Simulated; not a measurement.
# AlN (P6_3mc): O_i (void), q = −1, part 2 of 2

Aim: the structure, spin and electronic states of O_i (void) in AlN (P6_3mc) with charge −1. The model is a cell of 72 host atoms with 1 O put in.

Plane-wave PAW DFT, r2SCAN; relaxation and single points of a defect supercell at fixed charge in a uniform background.

So far: Set-up; Relaxing the atoms, r2SCAN.

## Step 2: Relaxing the atoms, r2SCAN (continued)

Level of this step: plane-wave PAW DFT, r2SCAN; relaxation of all atoms of a defect supercell at fixed charge in a uniform background; PAW set soft_1.

Step by step:

| step | energy less that of the first step (eV) | largest force component (eV/Å) |
| --- | --- | --- |
| 1 | 0.0000 | 4.1881 |
| 2 | -3.5044 | 2.0435 |
| 3 | -3.9164 | 2.1249 |
| 4 | -4.6134 | 0.9073 |
| 5 | -4.7426 | 0.3862 |
| 6 | -4.7519 | 0.2141 |
| 7 | -4.7537 | 0.1604 |
| 8 | -4.7605 | 0.0190 |
| 9 | -4.7605 | 0.0189 |

The atoms that moved most (Å, from the sites as typed, ahead of the random displacement, the mean shift of all atoms taken out):

| atom | dx | dy | dz | length |
| --- | --- | --- | --- | --- |
| O73 | 0.000 | 0.017 | -0.346 | 0.346 |
| N60 | 0.118 | -0.065 | -0.114 | 0.177 |
| N36 | -0.109 | -0.064 | -0.113 | 0.169 |
| N68 | 0.005 | 0.105 | -0.109 | 0.151 |
| N43 | -0.083 | 0.045 | 0.114 | 0.148 |
| N67 | 0.071 | 0.042 | 0.113 | 0.140 |
| N35 | -0.003 | -0.054 | 0.099 | 0.112 |
| Al33 | 0.004 | 0.097 | 0.012 | 0.098 |

The largest force component ends at 0.0189 eV/Å, within the tolerance of 0.02 eV/Å. The energy fell by 4.76 eV, counted from the randomly displaced start.

Neighbours of O73 at the end:

| atom | distance (Å) |
| --- | --- |
| Al65 | 1.807 |
| Al41 | 1.811 |
| Al33 | 1.812 |
| N68 | 2.288 |
| N35 | 2.328 |
| N36 | 2.328 |
| N60 | 2.337 |
| N67 | 2.339 |
| N43 | 2.350 |

## Step 3: Single point on the relaxed structure

Defect states can disperse in a cell of this size, so the energy is taken again at a 2×2×2 shifted mesh, on the relaxed structure. This run also reports how far each state near the gap is spread, and the spin density at the nuclei.

The sampling is now a 2×2×2 shifted mesh.

The input, qm1_M1.point/input.yaml:

```yaml
crystal:
  checkpoint: "../qm1_M1.relax.run"
  host: checkpoint
total_charge: -1
basis:
  ecutwfc: 500
  xc_grid: 2
hamiltonian:
  xc: r2scan
  pseudopotentials: { kind: paw, paw: { folder: soft_1 } }
kpoints:
  mp_grid: { grid: [2, 2, 2], shift: [0.5, 0.5, 0.5] }
magnetization:
  spin_polarized: true
  initial_magnetization: 1
  spin_locking: { lock_magnetization: hard }
scf:
  occupations: { method: fermi_dirac, width: 0.01 }
  max_iter: 60
output:
  forces: true
  eigenvalues: true
  charged_corrections:
    epsilon: [4.49, 4.49, 4.72]
    static_epsilon: [8.15, 8.15, 9.65]
    defect_position: [0.666667, 0.666667, 0.345]
  eigenstates: { localisation: true }
  populations: true
  efg: {}
checkpoint:
  read: "../qm1_M1.relax.run"
  write: "../qm1_M1.point.run"
  compress: false
  write_wavefunctions: false
  write_every: 100000
```

Started as:

```bash
dft run input.yaml --threads 4 --pin off --max-ram 7536MiB --backend cpu --events-out ev --progress --plain --runs-dir out
```

Numbers of over 12 decimals in the logs are rounded to 6 here.

Output:

```text
[...]
crystal.checkpoint: the structure is that of <dir>, a `relax` run, at its step 9: its result, under r2scan at a charge of -1 e; 73 atoms read, 0 with a starting moment; crystal.structure_sha256 for this input is
[...]
Crystal: 73 atoms, lattice volume = 748.907 Å³
Basis set: ecut = 500 eV, 18913 PW (Γ), exchange–correlation on 144×144×150 points (8 copies of the dense FFT grid, shifted against one another)
Bands: 221, of which v1, the nominal top of the filled ones, is band 148 counted from 1 (147 counted from 0)
Symmetry: 1 space group operations
[...]
k-points: 4 of 8 (time reversal used)
[...]
Stability of the state it starts from, as read at its close in the collinear treatment: not read, because the mixer in use, unlike msr1, does not test its closes by its own steps (another_mixer); its run was given moments
Starting moments: Σ|m| = 1 μB on 73 of 73 sites; this step starts from the density that it was given
[...]
SCF iter  10: F=-33979.725620 eV  HF=-33979.725620 eV  |F-HF|=2.16e-9  |Δ(HF+E_count)|=   1.64e-8  Δρ=9.16e-7 (↑7.74e-7 ↓9.16e-7)  dr2=1.30e-8  dr2_τ=1.99e-10  dr2_m=3.45e-10  M=1.000 μB ∫|m|=1.156 μB  ethr=1.93e-11  ⟨swp⟩=3.0  Hψ=4160  notcnv=0
SCF 1 converged in 10 iterations: F = -33979.725620 eV  dr2 = 1.30e-8
[...]
this state was not tested for a lower state beside it, because the mixer in use, unlike msr1, does not test its closes by its own steps (another_mixer; see scf.mixing.algorithm and scf.lower_state_search)
SCF converged after 10 iterations
Magnetization: 1.0000 μB (148.0000 up, 147.0000 down)
Absolute magnetization: 1.1569 μB (∫|ρ↑−ρ↓|, with the PAW one-centre terms)
[...]
Per-site moments (μB) at R_I (Å): [(-4.4432516624177504e-5, 0.779895), (-1.3722391016810434e-5, 0.774821), (0.00265601, 0.774480), [... 70 left out ...]
Free energy (F): -33979.725620 eV
[...]
Internal energy: -33979.725620 eV  (E = F + TS)
E sigma→0 (E₀):  -33979.725620 eV
Fermi energy:    8.056224 (↑ 9.972619, ↓ 8.056224) eV
[...]
--- Forces (eV/Å), atoms counted from 1 ---
  atom   1  Al     0.00933920    -0.00242371    -0.01935113
  atom   2  Al    -0.02498604     0.01187300    -0.03181221
  [... 30 atoms left out ...]
  atom  33  Al    -0.02276250    -0.03529848    -0.03302970
  atom  34  Al    -0.04791982    -0.00030459    -0.01322575
  atom  35  N      0.06048921     0.00941838     0.02067066
  [... 5 atoms left out ...]
  atom  41  Al     0.02656271    -0.03640679    -0.07267932
  [... 1 atom left out ...]
  atom  43  N      0.05600521    -0.03474754     0.02682878
  [... 14 atoms left out ...]
  atom  58  Al    -0.02571801     0.03620942    -0.02493617
  [... 6 atoms left out ...]
  atom  65  Al     0.05449888     0.02646140     0.00668418
  atom  66  Al    -0.00271003     0.02712156    -0.01660287
  atom  67  N      0.06615259    -0.03115560     0.03781375
  [... 5 atoms left out ...]
  atom  73  O     -0.00654671    -0.00679730     0.00190829
  max |Σ_I F_I| component: 3.01e-2 eV/Å
--- PAW observables at the nuclei: V_zz in 10²¹ V/m², potentials from the cell's mean, atoms counted from 1 ---
  [... 64 lines on atoms farther from the defect left out ...]
  atom  33  Al V_zz =    -2.130599   η = 0.7390   by run symmetry: allowed
            electrostatic potential = -1230.794185 V   contact ρ = 10107.016476 e/Å³   contact ρ_s (e/Å³): all electrons -0.108463, valence -0.105408
  atom  34  Al V_zz =    -0.945197   η = 0.9181   by run symmetry: allowed
[...]
atom  35  N  V_zz =    -0.467756   η = 0.0315   by run symmetry: allowed
[...]
atom  41  Al V_zz =    -2.378299   η = 0.2875   by run symmetry: allowed
[...]
atom  43  N  V_zz =    -1.382866   η = 0.0685   by run symmetry: allowed
[...]
atom  58  Al V_zz =    +0.887536   η = 0.8692   by run symmetry: allowed
[...]
atom  65  Al V_zz =    -2.326557   η = 0.4266   by run symmetry: allowed
[...]
atom  66  Al V_zz =    -1.092577   η = 0.8493   by run symmetry: allowed
[...]
atom  67  N  V_zz =    -1.206408   η = 0.0663   by run symmetry: allowed
[...]
atom  73  O  V_zz =   +15.265130   η = 0.0465   by run symmetry: allowed
[...]
F Makov-Payne    = n/a  (the rows are of the electrons' constant alone; dft place-levels tells what screens the charge)
[...]
--- Band table (eV; the first three rows and the last of 8) ---
[...]
[... further k-points left out ...]
--- Löwdin populations: 73 sites ---
  site symbol       q [e]    m [muB]
     0     Al      1.8719    -0.0003
     1     Al      1.8705    -0.0001
  [... 30 atoms left out ...]
    32     Al      1.8482    -0.0123
    33     Al      1.8668    -0.0060
    34      N      6.0356     0.0944
  [... 5 atoms left out ...]
    40     Al      1.8509    -0.0136
  [... 1 atom left out ...]
    42      N      6.0543     0.0434
  [... 14 atoms left out ...]
    57     Al      1.8679    -0.0063
  [... 6 atoms left out ...]
    64     Al      1.8494    -0.0134
    65     Al      1.8648    -0.0045
    66      N      6.0500     0.0529
  [... 5 atoms left out ...]
    72      O      6.6633     0.5402
  spilling = 0.008540 (of n_electrons = 295.000000)
```

Wall time 3.9 min (4 threads of Arm Neoverse V1, shared host); peak memory 4.6 GiB.

Under r2SCAN at a 2×2×2 shifted mesh the largest force component on this structure is 0.07 eV/Å.

States next to the filling edge at the first k-point, on the run's own zero (eigenstates.tsv). The participation number counts the atoms that a state is spread over, of 73; bands count from 0.

| spin | band | energy (eV) | occupation | participation | largest share on | share |
| --- | --- | --- | --- | --- | --- | --- |
| down | 141 | 6.641 | 1.00 | 40.2 | N52 | 0.05 |
| down | 142 | 6.693 | 1.00 | 35.0 | N35 | 0.06 |
| down | 143 | 6.747 | 1.00 | 23.2 | N36 | 0.12 |
| down | 144 | 6.807 | 1.00 | 39.0 | N44 | 0.05 |
| down | 145 | 7.484 | 1.00 | 8.6 | O73 | 0.26 |
| down | 146 | 7.592 | 1.00 | 8.6 | O73 | 0.26 |
| down | 147 | 8.522 | 0.00 | 4.4 | O73 | 0.44 |
| down | 148 | 12.960 | 0.00 | 68.2 | Al50 | 0.02 |
| down | 149 | 13.018 | 0.00 | 66.3 | Al69 | 0.02 |
| down | 150 | 13.103 | 0.00 | 67.8 | N32 | 0.02 |
| down | 151 | 13.228 | 0.00 | 65.9 | Al61 | 0.02 |
| up | 142 | 6.659 | 1.00 | 36.5 | N39 | 0.05 |
| up | 143 | 6.719 | 1.00 | 27.1 | N36 | 0.10 |
| up | 144 | 6.769 | 1.00 | 37.6 | N44 | 0.06 |
| up | 145 | 7.180 | 1.00 | 8.4 | O73 | 0.24 |
| up | 146 | 7.295 | 1.00 | 9.8 | O73 | 0.23 |
| up | 147 | 7.342 | 1.00 | 8.3 | O73 | 0.23 |
| up | 148 | 12.954 | 0.00 | 68.0 | Al50 | 0.03 |
| up | 149 | 13.012 | 0.00 | 66.4 | Al69 | 0.02 |
| up | 150 | 13.094 | 0.00 | 68.2 | N32 | 0.02 |
| up | 151 | 13.222 | 0.00 | 66.0 | Al61 | 0.02 |
| up | 152 | 13.273 | 0.00 | 65.5 | Al5 | 0.03 |

Under r2SCAN at the first k-point of a 2×2×2 shifted mesh, the highest filled state is spin down, spread over 9 of 73 atoms, and the lowest empty one, 0.93 eV above it, is spin down, spread over 4 of 73 atoms.

Löwdin populations of the atoms near the centre, and their excess over far atoms of the same element, which can also hold differences between inequivalent host sites (the log counts sites from 0):

| atom | distance from the centre (Å) | electrons | excess |
| --- | --- | --- | --- |
| O73 | 0.34 | 6.663 | - |
| Al33 | 1.94 | 1.848 | -0.022 |
| Al65 | 1.95 | 1.849 | -0.021 |
| Al41 | 1.95 | 1.851 | -0.019 |
| N35 | 2.13 | 6.036 | -0.041 |
| N67 | 2.16 | 6.050 | -0.027 |
| N43 | 2.17 | 6.054 | -0.022 |
| Al66 | 2.36 | 1.865 | -0.005 |

The largest moments in the atoms' spheres: O73 0.45, N68 0.11, N35 0.07, N36 0.05, N67 0.04, N60 0.04 μB.

Contact couplings A = (2/3) μ0 ge μB gN μN ρs / (2S h), for each element's most abundant magnetic isotope:

| atom | isotope | distance from the centre (Å) | contact spin density (e/Å³) | A (MHz) |
| --- | --- | --- | --- | --- |
| O73 | 17O | 0.34 | 0.574 | -51.6 |
| Al41 | 27Al | 1.95 | -0.142 | -24.5 |
| Al65 | 27Al | 1.95 | -0.137 | -23.7 |
| Al33 | 27Al | 1.94 | -0.108 | -18.7 |
| Al26 | 27Al | 3.94 | 0.0928 | 16.0 |
| N68 | 14N | 2.51 | 0.259 | 12.4 |
| N35 | 14N | 2.13 | 0.223 | 10.7 |
| Al18 | 27Al | 3.96 | 0.0486 | 8.4 |
| Al42 | 27Al | 3.97 | 0.0384 | 6.6 |
| N67 | 14N | 2.16 | 0.104 | 5.0 |

From the caveats of place-levels on the r2SCAN run of this state at a 2×2×2 shifted mesh, each cut to its opening words:

- charge −1 (1 μB): it parts from the run at its places by a charge that spreads by about 1.5 Å along one vector (1.4 Å or more is wide), by the spins about the atoms, where the [...]
- charge −1 (1 μB): its displacements don't fall off away from the defect: farther atoms stand 0.029 Å off the host's places
- charge −1 (1 μB): flagged: stability check not made

## Step 4: What came out

| Quantity | Value |
| --- | --- |
| charge | −1 |
| total moment | 1.00 μB, locked in the input |
| energy gained in the first finished relaxation of this state as set up | 4.76 eV, from the start as set up |
| largest displacement from the places given at the start | 0.35 Å |
| neighbours of O73 | Al 1.81, Al 1.81, Al 1.81, N 2.29, N 2.33, N 2.33, N 2.34, N 2.34, N 2.35 Å |
| highest filled state at the first k-point | spin down, spread over 9 of 73 atoms |
| lowest empty state at the first k-point | 0.93 eV above it, spin down, spread over 4 of 73 atoms |
| largest moment in an atom's sphere | 0.45 μB on O73 |
| largest contact hyperfine coupling | -52 MHz (17O, O73) |

What this shows: At charge −1 the cell relaxes by 4.76 eV from its start (a figure that depends in part on that start) in its first finished relaxation; after the last one (r2SCAN) atoms stand up to 0.35 Å from the places given at the start; at the first k-point the highest filled state is spread over 9 of 73 atoms and the lowest empty one lies 0.93 eV above it. place-levels (r2SCAN) holds charge −1 at 1 μB, and puts (0/−1) at 3.56 eV (no change of the lowest state) and (−1/−2) at 2.01 eV (no change of the lowest state) above the valence top, with a gap of 4.88 eV. The energy fell by 4.760 eV from the randomly displaced start; against the sites as typed, O73 ends farthest off, by 0.35 Å, once the mean shift is taken out. Against a neutral run at the same places, place-levels reads the difference in charge as wide (1.51 Å where it is widest against the cell, wide from 1.40 Å); the carrier so read can be that of either run. What this leaves open: r2SCAN makes the gap too small and tends to spread out bound carriers.

[Logs are printed without paths, hosts, clocks, repeated set-up lines and the standing remarks that a program may print on its own settings, such as how far it seeks lower states.]

[Hosts, paths, dates, database ids (printed as entryN), source tags and the programs' standing remarks are cut or masked in the printed files.]

[A defect's name tells the site on which it was built; relaxed atoms can leave that site.]

[For some hosts the program warned that the k-mesh of the response run may be too coarse for force constants and the static dielectric constant; such warnings are not shown here.]
